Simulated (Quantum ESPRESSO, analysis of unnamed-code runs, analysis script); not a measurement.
**Where V_N puts its levels in AlN (P6_3mc) (Quantum ESPRESSO)**

Aim: transition levels and formation energies of V_N in AlN (P6_3mc), from a cell of 72 host atoms with 1 N taken out.

Program: Quantum ESPRESSO 7.5. Level of theory: Quantum ESPRESSO plane-wave DFT, PBEsol, GBRV 1.5 PBEsol potentials. Results are calculated unless marked as measured.

## Step 1: Starting point

The cell holds 71 atoms: 36 Al and 35 N. Cell: a = 9.443 Å, b = 9.443 Å, c = 10.083 Å, α = 90.0°, β = 90.0°, γ = 120.0°. It derives from AlN (space group P6_3mc). Nearest the centre at fractional (0.556, 0.444, 0.440): Al57 at 1.91 Å, Al26 at 1.91 Å, Al34 at 1.91 Å, Al33 at 1.92 Å, N59 at 3.11 Å, N63 at 3.11 Å, N32 at 3.11 Å, N28 at 3.11 Å.

As a file:

```xyz
71
Lattice="9.4431 0.0000 0.0000 -4.7215 8.1780 0.0000 0.0000 0.0000 10.0826" Properties=species:S:1:pos:R:3 pbc="T T T"
Al    1.5738    0.9087    2.5164
Al    0.0000    1.8173    5.0371
N     1.5738    0.9087    4.4406
N     0.0000    1.8173    1.9199
Al    1.5738    0.9087    7.5577
Al    0.0000    1.8173   10.0784
N     1.5738    0.9087    9.4819
N     0.0000    1.8173    6.9612
Al    0.0000    3.6346    2.5164
Al   -1.5738    4.5433    5.0371
N     0.0000    3.6346    4.4406
N    -1.5738    4.5433    1.9199
Al    0.0000    3.6346    7.5577
Al   -1.5738    4.5433   10.0784
N     0.0000    3.6346    9.4819
N    -1.5738    4.5433    6.9612
Al   -1.5738    6.3606    2.5164
Al   -3.1477    7.2693    5.0371
N    -1.5738    6.3606    4.4406
N    -3.1477    7.2693    1.9199
Al   -1.5738    6.3606    7.5577
Al   -3.1477    7.2693   10.0784
N    -1.5738    6.3606    9.4819
N    -3.1477    7.2693    6.9612
Al    4.7215    0.9087    2.5164
Al    3.1477    1.8173    5.0371
N     4.7215    0.9087    4.4406
N     3.1477    1.8173    1.9199
Al    4.7215    0.9087    7.5577
Al    3.1477    1.8173   10.0784
N     4.7215    0.9087    9.4819
N     3.1477    1.8173    6.9612
Al    3.1477    3.6346    2.5164
Al    1.5738    4.5433    5.0371
N     1.5738    4.5433    1.9199
Al    3.1477    3.6346    7.5577
Al    1.5738    4.5433   10.0784
N     3.1477    3.6346    9.4819
N     1.5738    4.5433    6.9612
Al    1.5738    6.3606    2.5164
Al    0.0000    7.2693    5.0371
N     1.5738    6.3606    4.4406
N     0.0000    7.2693    1.9199
Al    1.5738    6.3606    7.5577
Al    0.0000    7.2693   10.0784
N     1.5738    6.3606    9.4819
N     0.0000    7.2693    6.9612
Al    7.8692    0.9087    2.5164
Al    6.2954    1.8173    5.0371
N     7.8692    0.9087    4.4406
N     6.2954    1.8173    1.9199
Al    7.8692    0.9087    7.5577
Al    6.2954    1.8173   10.0784
N     7.8692    0.9087    9.4819
N     6.2954    1.8173    6.9612
Al    6.2954    3.6346    2.5164
Al    4.7215    4.5433    5.0371
N     6.2954    3.6346    4.4406
N     4.7215    4.5433    1.9199
Al    6.2954    3.6346    7.5577
Al    4.7215    4.5433   10.0784
N     6.2954    3.6346    9.4819
N     4.7215    4.5433    6.9612
Al    4.7215    6.3606    2.5164
Al    3.1477    7.2693    5.0371
N     4.7215    6.3606    4.4406
N     3.1477    7.2693    1.9199
Al    4.7215    6.3606    7.5577
Al    3.1477    7.2693   10.0784
N     4.7215    6.3606    9.4819
N     3.1477    7.2693    6.9612
```

Known beforehand: the electronic dielectric constant, (4.51, 4.51, 4.73) along x, y and z, and the static one, (8.19, 8.19, 9.69) along x, y and z, from a response run on this crystal (DFPT, PBEsol, ph.x of Quantum ESPRESSO) at that run's own cell.

The relaxed host is scaled by +1.1 % along all axes; the dielectric constants are those of the unstrained host.

The cell's shortest repeat is 9.4 Å.

## Step 2: Quantum ESPRESSO: the charge states

Each charge needs its own total energy at its own relaxed structure. These runs start from structures relaxed at a lower cutoff in the same cell. A uniform background keeps charged cells neutral.

Method: Quantum ESPRESSO plane-wave DFT, PBEsol, GBRV 1.5 PBEsol potentials. One state in full; the table below says how the others differ.

Contents of pw.in:

```
&CONTROL
  calculation = 'relax'
  prefix = 'pwscf'
  outdir = './tmp'
  pseudo_dir = './pseudo'
  tprnfor = .true.
  disk_io = 'low'
  nstep = 70
  forc_conv_thr = 0.00097
  etot_conv_thr = 0.0001
/
&SYSTEM
  ibrav = 0
  nat = 71
  ntyp = 2
  ecutwfc = 40
  ecutrho = 324
  nbnd = 145
  occupations = 'fixed'
  tot_charge = 1
  nosym = .true.
/
&ELECTRONS
  conv_thr = 7d-08
  electron_maxstep = 100
  mixing_beta = 0.5
/
&IONS
  ion_dynamics = 'bfgs'
/
ATOMIC_SPECIES
Al    26.9815 al_pbesol_v1.uspp.F.UPF
N     14.0070 n_pbesol_v1.2.uspp.F.UPF
CELL_PARAMETERS angstrom
   9.4430891439   -0.0000000009    0.0000000000
  -4.7215447236    8.1779551722    0.0000000000
   0.0000000000    0.0000000000   10.0825996046
ATOMIC_POSITIONS crystal
Al     0.2204810829    0.1103275948    0.2494153539
Al     0.1095787286    0.2208124821    0.5004581597
[... 23 atom lines left out ...]
Al     0.4397514607    0.2136203666    0.5013350056
[... 1 atom line left out ...]
N      0.4442017979    0.2218999781    0.1921071654
[... 3 atom lines left out ...]
N      0.4445694217    0.2223976691    0.6894680476
Al     0.5552292992    0.4444287235    0.2410705904
Al     0.4404389735    0.5585116198    0.5015900858
N      0.4442176865    0.5554207535    0.1916632089
Al     0.5552494137    0.4439845677    0.7505496738
[... 2 atom lines left out ...]
N      0.4445629510    0.5544830185    0.6899165303
[... 2 atom lines left out ...]
N      0.5557728769    0.7771541237    0.4399311457
[... 14 atom lines left out ...]
Al     0.7854008563    0.5592563690    0.5014139264
[... 1 atom line left out ...]
N      0.7778713645    0.5554663192    0.1922297241
[... 3 atom lines left out ...]
N      0.7768193616    0.5546561900    0.6896401826
[... 7 atom lines left out ...]
N      0.7776707358    0.8882180061    0.6905172803
K_POINTS crystal
1
0.25 0.25 0.25 1.0
```

Contents of pp_potential.in:

```
&INPUTPP
  prefix = 'pwscf'
  outdir = './tmp'
  filplot = 'potential.dat'
  plot_num = 11
/
&PLOT
  nfile = 1
  filepp(1) = 'potential.dat'
  iflag = 3
  output_format = 6
  fileout = 'potential.cube'
/
```

Command:

```sh
$ OMP_NUM_THREADS=1 mpirun -n 4 pw.x -in pw.in > pw.out
$ OMP_NUM_THREADS=1 mpirun -n 4 pp.x -in pp_potential.in > pp_potential.out
```

Log:

```text
[shortened: banners, details of potentials and solvers, and blank lines are left out]
     bravais-lattice index     =            0
     lattice parameter (alat)  =      17.8449  a.u.
     unit-cell volume          =    5254.4581 (a.u.)^3
     number of atoms/cell      =           71
     number of atomic types    =            2
     number of electrons       =       282.00
     number of Kohn-Sham states=          145
     kinetic-energy cutoff     =      40.0000  Ry
     charge density cutoff     =     324.0000  Ry
     scf convergence threshold =      7.0E-08
     mixing beta               =       0.5000
     number of iterations used =            8  plain     mixing
     energy convergence thresh.=      1.0E-04
     force convergence thresh. =      9.7E-04
     Exchange-correlation= SLA  PW   PSX  PSC
                           (   1   4  10   8   0   0   0)
     nstep                     =           70
     crystal axes: (cart. coord. in units of alat)
               a(1) = (   1.000000  -0.000000   0.000000 )
               a(2) = (  -0.500000   0.866025   0.000000 )
               a(3) = (   0.000000   0.000000   1.067723 )
     PseudoPot. # 1 for Al read from file:
     al_pbesol_v1.uspp.F.UPF
     Pseudo is Ultrasoft + core correction, Zval =  3.0
[...]
PseudoPot. # 2 for N  read from file:
     n_pbesol_v1.2.uspp.F.UPF
     Pseudo is Ultrasoft + core correction, Zval =  5.0
     atomic species   valence    mass     pseudopotential
     Al                3.00    26.98150     Al( 1.00)
     N                 5.00    14.00700     N ( 1.00)
     No symmetry found
     site n.     atom                  positions (alat units)
[...]
k = 0.2500 0.4330 0.2341 ( 22461 PWs)   bands (ev):
    -8.0935  -7.7951  -7.7801  -7.6533  -7.3848  -7.3769  -7.0114  -6.9874
[...]
highest occupied, lowest unoccupied level (ev):     7.0384   10.2833
!    total energy              =    -951.21458567 Ry
     estimated scf accuracy    <       0.00000002 Ry
[...]
convergence has been achieved in  15 iterations
     Forces acting on atoms (cartesian axes, Ry/au):
     atom    1 type  1   force =     0.00081015    0.00027645   -0.00016693
[...]
Total force =     0.005581     Total SCF correction =     0.000241
[...]
number of scf cycles    =   1
     number of bfgs steps    =   0
     energy             new  =    -951.2145856694 Ry
     new trust radius        =       0.0013629452 bohr
[...]
ATOMIC_POSITIONS (crystal)
Al               0.2205354269        0.1103454834        0.2494065929
[...]
Self-consistent Calculation
[...]
k = 0.2500 0.4330 0.2341 ( 22461 PWs)   bands (ev):
    -8.0932  -7.7945  -7.7803  -7.6536  -7.3854  -7.3765  -7.0119  -6.9876
[...]
highest occupied, lowest unoccupied level (ev):     7.0359   10.2841
!    total energy              =    -951.21465288 Ry
[...]
convergence has been achieved in   6 iterations
     Forces acting on atoms (cartesian axes, Ry/au):
     atom    1 type  1   force =     0.00022337   -0.00000427    0.00023780
[...]
Total force =     0.002592     Total SCF correction =     0.000030
[...]
bfgs converged in   4 scf cycles and   3 bfgs steps
[...]
End of BFGS Geometry Optimization
     Final energy             =    -951.2146528809 Ry
[...]
ATOMIC_POSITIONS (crystal)
Al               0.2206463203        0.1103720563        0.2494144698
[...]
JOB DONE.
```

Elapsed: 2.9 min, on 4 MPI ranks of Arm Neoverse V1, shared host; peak memory 1.4 GiB; 12 min of CPU time.

The runs, on 4 MPI ranks of Arm Neoverse V1, shared host:

| charge | moment held (μB) | k-points | occupations | outcome | force calls | largest force component (eV/Å) | time |
| --- | --- | --- | --- | --- | --- | --- | --- |
| +1 | no spin | one point at (¼, ¼, ¼) | fixed | converged | 4 | 0.024 | 2.9 min |
| +3 | no spin | one point at (¼, ¼, ¼) | fixed | converged | 2 | 0.023 | 90 s |
| +2 | 1 | one point at (¼, ¼, ¼) | fixed | converged | 2 | 0.025 | 3.1 min |

## Step 3: Corrections and levels

A charged cell interacts with its periodic copies and the background. The energy of a point charge, screened by the host's static dielectric constant, removes the leading part. The potential at far atoms (Gaussian weight of 0.7 Å), less the host's and less the model's, gives a shift, which enters times the charge.

The host is the defect-free supercell at the same k-points; band edges come from the unit cell, dense mesh. Chemical potentials: Al (fcc) and N (N2 molecule), in the same program.

Quantum ESPRESSO, by state, in eV:

| charge | moment (μB) | energy over the host, electrons at the valence top | point-charge term | shift at far sites | its spread | correction |
| --- | --- | --- | --- | --- | --- | --- |
| +1 | 0 | 276.147 | 0.258 | -0.135 | 0.024 | 0.123 |
| +3 | 0 | 274.291 | 2.324 | -0.302 | 0.125 | 1.419 |
| +2 | 1 | 275.342 | 1.033 | -0.213 | 0.066 | 0.606 |

Potentials at atomic sites for charge +1, some of the atoms:

| atom | distance from the model charge, at the starting site (Å) | potential less the host's (eV) | point-charge model (eV) |
| --- | --- | --- | --- |
| Al34 | 1.972 | -0.160 | -0.329 |
| N28 | 3.096 | -0.223 | -0.071 |
| Al36 | 3.127 | -0.127 | -0.085 |
| N11 | 3.145 | -0.212 | -0.051 |
| Al64 | 3.696 | -0.080 | 0.010 |
| Al1 | 3.699 | -0.080 | 0.010 |
| N8 | 4.426 | -0.062 | 0.063 |
| Al29 | 4.440 | -0.058 | 0.064 |
| Al37 | 4.809 | -0.083 | 0.062 |
| N47 | 5.423 | -0.057 | 0.085 |
| N20 | 5.427 | -0.054 | 0.085 |
| Al6 | 5.744 | 0.009 | 0.110 |
| N70 | 5.940 | -0.043 | 0.103 |
| Al21 | 6.282 | 0.000 | 0.108 |
| N23 | 7.424 | -0.007 | 0.129 |

Levels between the charges obtained, the lowest state of each, in eV from the valence top:

| level | corrected | uncorrected |
| --- | --- | --- |
| (+3/+2) | 0.237 | 1.051 |
| (+2/+1) | 0.322 | 0.805 |

Limit set by the element alone; other compounds of these elements are not counted. Chemical potentials from the elements' reference states: Al 0.00 eV, N -2.97 eV. Formation energy by charge state (Al-rich; gap 3.81 eV):

| charge | at valence top (eV) | at conduction bottom (eV) | correction included (eV) |
| --- | --- | --- | --- |
| +3 | -0.56 | 10.86 | 1.42 |
| +2 | -0.32 | 7.29 | 0.61 |
| +1 | 0.00 | 3.81 | 0.12 |

| Fermi level (eV) | lowest formation energy (eV) |
| --- | --- |
| 0.00 | -0.56 |
| 0.35 | 0.34 |
| 0.69 | 0.69 |
| 1.04 | 1.04 |
| 1.38 | 1.38 |
| 1.73 | 1.73 |
| 2.08 | 2.08 |
| 2.42 | 2.42 |
| 2.77 | 2.77 |
| 3.12 | 3.11 |
| 3.46 | 3.46 |
| 3.81 | 3.81 |

Limit set by the element alone; other compounds of these elements are not counted. Chemical potentials from the elements' reference states: N 0.00 eV, Al -2.97 eV. Formation energy by charge state (N-rich; gap 3.81 eV):

| charge | at valence top (eV) | at conduction bottom (eV) | correction included (eV) |
| --- | --- | --- | --- |
| +3 | 2.41 | 13.83 | 1.42 |
| +2 | 2.65 | 10.26 | 0.61 |
| +1 | 2.97 | 6.78 | 0.12 |

```csv
Fermi level (eV),lowest formation energy (eV)
0.00,2.41
0.35,3.31
0.69,3.66
1.04,4.01
1.38,4.35
1.73,4.70
2.08,5.05
2.42,5.39
2.77,5.74
3.12,6.08
3.46,6.43
3.81,6.78
```

## Step 4: Outcome

| Item | Value |
| --- | --- |
| gap of the host | 3.81 eV |
| level (plus 2/plus 1) | 0.32 eV above the valence top |
| formation energy at charge plus 3, Fermi level at the valence top, the exchanged atoms from their elements | 2.41 eV |
| formation energy at charge plus 2, Fermi level at the valence top, the exchanged atoms from their elements | 2.65 eV |
| formation energy at charge plus 1, Fermi level at the valence top, the exchanged atoms from their elements | 2.97 eV |

**Reading.** With Quantum ESPRESSO, V_N has (+2/+1) at 0.32 eV above the valence top and, in doubt (see the remarks), (+3/+2) at 0.24 eV, in a gap of 3.81 eV (charges +1 to +3 were run). The largest correction, 1.419 eV at charge +3, is 2.324 eV from the point charge and -0.905 eV from the shift. The cell is strained by 1.05 % along each axis, and the dielectric constants are those of the unstrained crystal. At this k-point the host supercell misses the unit cell's energy on a dense mesh by 0.016 eV an atom, so the levels may move on a mesh. The largest move off an ideal site is 0.1 Å at charge +1 and 0.7 Å at +3; each charge was relaxed from one start, so a lower structure may have been missed. At charge +1, the lowest that was run, an empty one-electron level stands about 3.7 eV above the valence top, so further levels may lie in the gap at charges that weren't run. The potential shift scatters over the far sites; times the charge that is up to 0.38 eV, a measure of how far the corrections hold. Under Al-rich conditions the lowest formation energy of the charges run is negative for Fermi levels from 0.00 to 0.19 eV. The elemental reference is the N2 molecule, taken at 0 K, with no correction of the binding and no zero-point energy. Limits: one k-point off the zone centre stands for the whole zone; PBEsol makes the gap too small and tends to spread out bound carriers.

[Logs are printed without paths, hosts, clocks, repeated set-up lines and the standing remarks that a program may print on its own settings, such as how far it seeks lower states.]

[Hosts, paths, dates, database ids (printed as entryN), source tags and the programs' standing remarks are cut or masked in the printed files.]

[Where a table of states has a column of steps, it counts the stored structures, which are thinned; the runs took as many ionic steps or more.]

[For some hosts the program warned that the k-mesh of the response run may be too coarse for force constants and the static dielectric constant; such warnings are not shown here.]
